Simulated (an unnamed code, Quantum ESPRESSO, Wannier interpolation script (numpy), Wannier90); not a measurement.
# I: intrinsic spin Hall effect, part 2 of 2

Wanted: a Wannier model of I with spin–orbit coupling and its spin Hall conductivity.

unnamed code; PBEsol, plane waves, spinors with spin–orbit coupling; Wannier interpolation.

So far. Step 2 (SCF on spinors): The run, held to time reversal, converged; its Fermi energy lies at 4.92 eV on this program's zero. Step 3 (The Wannier set): The run wrote the overlaps, projections and energies for the next step.

## 5. A changed input

Level of this step: Wannier interpolation of PBEsol plane-wave DFT on spinors with spin-orbit coupling, PAW potentials; rigid bands, intrinsic parts (Wannier interpolation script (numpy)).

One choice of the model is changed to see whether the results hang on it: a higher frozen window.

Input file berry.in:

```
seed = w
model = projections
fermi_energy = 4.92384
temperature = 300
threads = 2
electrons = 7
meshes = 36 36 36  78 78 78
reduce_mesh = true
outer_window = -9.11 12.65
subspace_iterations = 15
spread_steps = 150
start = atomic
broadening = 0.1
frozen_window = -9.11 3.22
bands_file = bands.tsv
path = 0 0 0  0 -0 0.5  0.25 0.25 0.25  0 0.5 -0  0 0 0  0.5 0.5 -0.5
check_window = 0.3
```

Run with:

```bash
$ python berry.py berry.in
```

Output:

```text
Wannier interpolation of Berry-phase quantities

 bands 26, functions 8, k-points 216 (6 6 6), neighbours 10
 states in the outer window: 8 to 14; frozen: 4 to 6
 subspace: Omega_I = 9.3531 A^2 after 15 iterations; least singular value of the projections 7.20e-01; spread descent 25 steps; share on the trial orbitals 0.9989
 total spread 13.8869 A^2
   n      centre (A)                     spread (A^2)
   1    0.0000    0.0000    0.0000     1.1907
   2    0.0000    0.0000    0.0000     1.1907
   3    0.0000    0.0000    0.0000     1.9885
   4    0.0000    0.0000    0.0000     1.9885
   5    0.0000    0.0000    0.0000     1.8822
   6    0.0000    0.0000    0.0000     1.8822
[...]
sums are averaged over 32 operations of the point group (16 with time reversal)
 Fermi level of the model for 7 electrons at 300 K: 4.8020 eV (-122 meV from the typed one)

 bands on the path within 0.3 eV of the Fermi level: miss against the run's own, r.m.s. 24.0 meV, largest 46 meV (50 levels)
 model ready after 3 s

 anomalous Hall conductivity at the Fermi level (S/cm)
   mesh            T = 0: yz          zx          xy    |  T: yz          zx          xy       seconds   points summed
   36   36   36          0.0         0.0         0.0  |         0.0         0.0         0.0       4.6     46656
   78   78   78          0.0         0.0         0.0  |         0.0         0.0         0.0       4.2     42336
 mesh 36 36 36: spin Hall z:xy x:yz y:zx      -9.0       6.9       8.6; orbital      16.0       2.7      55.4; Nernst   0.000   0.000   0.000
 mesh 78 78 78: spin Hall z:xy x:yz y:zx      -8.8       6.8       8.5; orbital      16.5       2.6      55.4; Nernst   0.000   0.000   0.000
 largest part removed by the averaging on the shifted mesh 36 36 36 (noise of model and mesh): ahc 0, shc 0, ohc 1

 at the Fermi level, T = 300 K: states below 6.998, density of states 0.476 /eV a cell
[...]
plasma energies xx yy zz (eV):    7.347    7.347    0.291
[...]
spin Hall conductivity ((hbar/e) S/cm); rows current, columns field
   x         0.0        0.0        0.0
             0.0        0.0        6.8
             0.0       -8.5        0.0
   y         0.0        0.0       -6.8
             0.0        0.0        0.0
             8.5        0.0        0.0
   z         0.0       -8.8        0.0
             8.8        0.0        0.0
             0.0        0.0        0.0
 orbital (atom-centred) Hall conductivity ((hbar/e) S/cm); rows current, columns field
   x         0.0        0.0        0.0
             0.0        0.0        2.6
             0.0      -55.4        0.0
   y         0.0        0.0       -2.6
             0.0        0.0        0.0
            55.4        0.0        0.0
   z         0.0       16.5        0.0
           -16.5        0.0        0.0
             0.0        0.0        0.0
[...]
done after 12 s
```

Elapsed: 12 s, on 2 threads of Arm Neoverse N1, shared host; peak memory 0.17 GiB.

Numbers from this step:

```
gauge-invariant spread                             : 9.353 Å²
miss along the path near the Fermi energy, r.m.s.  : 0.02401 eV
miss along the path near the Fermi energy, largest : 0.04639 eV
total spread                                       : 13.89 Å²
```

On the same mesh the spin Hall value goes from -8.8 to -9 (hbar/e) S/cm; both are small.

## 6. A changed input

One choice of the model is changed to see whether the results hang on it: a long subspace iteration.

berry.in, as its differences from that of step 5:

```diff
@@ -9,3 +9,3 @@
 outer_window = -9.11 12.65
-subspace_iterations = 15
+frozen_window = -9.11 3.17
 spread_steps = 150
@@ -13,3 +13,3 @@
 broadening = 0.1
-frozen_window = -9.11 3.22
+subspace_iterations = 120
 bands_file = bands.tsv
```

Run with:

```bash
$ python berry.py berry.in
```

Output:

```text
Wannier interpolation of Berry-phase quantities

 bands 26, functions 8, k-points 216 (6 6 6), neighbours 10
 states in the outer window: 8 to 14; frozen: 4 to 6
 subspace: Omega_I = 9.3346 A^2 after 17 iterations; least singular value of the projections 7.20e-01; spread descent 12 steps; share on the trial orbitals 0.9989
 total spread 13.8687 A^2
   n      centre (A)                     spread (A^2)
   1    0.0000    0.0000    0.0000     1.1907
   2    0.0000    0.0000    0.0000     1.1907
   3    0.0000    0.0000    0.0000     1.9826
   4    0.0000    0.0000    0.0000     1.9826
   5    0.0000    0.0000    0.0000     1.8805
   6    0.0000    0.0000    0.0000     1.8805
[...]
sums are averaged over 32 operations of the point group (16 with time reversal)
 Fermi level of the model for 7 electrons at 300 K: 4.8021 eV (-122 meV from the typed one)

 bands on the path within 0.3 eV of the Fermi level: miss against the run's own, r.m.s. 24.2 meV, largest 47 meV (50 levels)
 model ready after 3 s

 anomalous Hall conductivity at the Fermi level (S/cm)
   mesh            T = 0: yz          zx          xy    |  T: yz          zx          xy       seconds   points summed
   36   36   36          0.0         0.0         0.0  |         0.0         0.0         0.0       4.8     46656
   78   78   78          0.0         0.0         0.0  |         0.0         0.0         0.0       4.4     42336
 mesh 36 36 36: spin Hall z:xy x:yz y:zx      -9.1       6.8       8.6; orbital      15.7       2.9      55.4; Nernst   0.000   0.000   0.000
 mesh 78 78 78: spin Hall z:xy x:yz y:zx      -8.9       6.7       8.5; orbital      16.2       2.9      55.3; Nernst   0.000   0.000   0.000
 largest part removed by the averaging on the shifted mesh 36 36 36 (noise of model and mesh): ahc 0, shc 0, ohc 1

 at the Fermi level, T = 300 K: states below 6.998, density of states 0.477 /eV a cell
[...]
plasma energies xx yy zz (eV):    7.346    7.346    0.292
[...]
spin Hall conductivity ((hbar/e) S/cm); rows current, columns field
   x         0.0        0.0        0.0
             0.0        0.0        6.7
             0.0       -8.5        0.0
   y         0.0        0.0       -6.7
             0.0        0.0        0.0
             8.5        0.0        0.0
   z         0.0       -8.9        0.0
             8.9        0.0        0.0
             0.0        0.0        0.0
 orbital (atom-centred) Hall conductivity ((hbar/e) S/cm); rows current, columns field
   x         0.0        0.0        0.0
             0.0        0.0        2.9
             0.0      -55.3        0.0
   y         0.0        0.0       -2.9
             0.0        0.0        0.0
            55.3        0.0        0.0
   z         0.0       16.2        0.0
           -16.2        0.0        0.0
             0.0        0.0        0.0
[...]
done after 12 s
```

Elapsed: 13 s, on 2 threads; peak memory 0.17 GiB; 22 s of CPU time.

This step gave:

| Quantity | Value |
| --- | --- |
| gauge-invariant spread | 9.335 Å² |
| miss along the path near the Fermi energy, r.m.s. | 0.02417 eV |
| miss along the path near the Fermi energy, largest | 0.04714 eV |
| total spread | 13.87 Å² |

On the same mesh the spin Hall value goes from -8.8 to -9 (hbar/e) S/cm; both are small.

## 7. Outcome

```yaml
hall_conductivities: none obtained
```

What this shows: No Hall value is taken from this chain: the model missed its limits, as told above.

[Logs and program files are shortened in this print: banners, set-up blocks, solver, clock and traceback lines can be left out without a mark of their own.]

[Logs are printed without paths, hosts, clocks, repeated set-up lines and the standing remarks that a program may print on its own settings, such as how far it seeks lower states.]

[Hosts, paths, dates, database ids (printed as entryN), source tags and the programs' standing remarks are cut or masked in the printed files.]

[Where a cell is said to come from a database of computed structures, the database is the Materials Project.]

[Lattice constants of own cells that a recipe calls measured were typed without a cited source.]

[This study's Quantum ESPRESSO runs used version 7.5.]
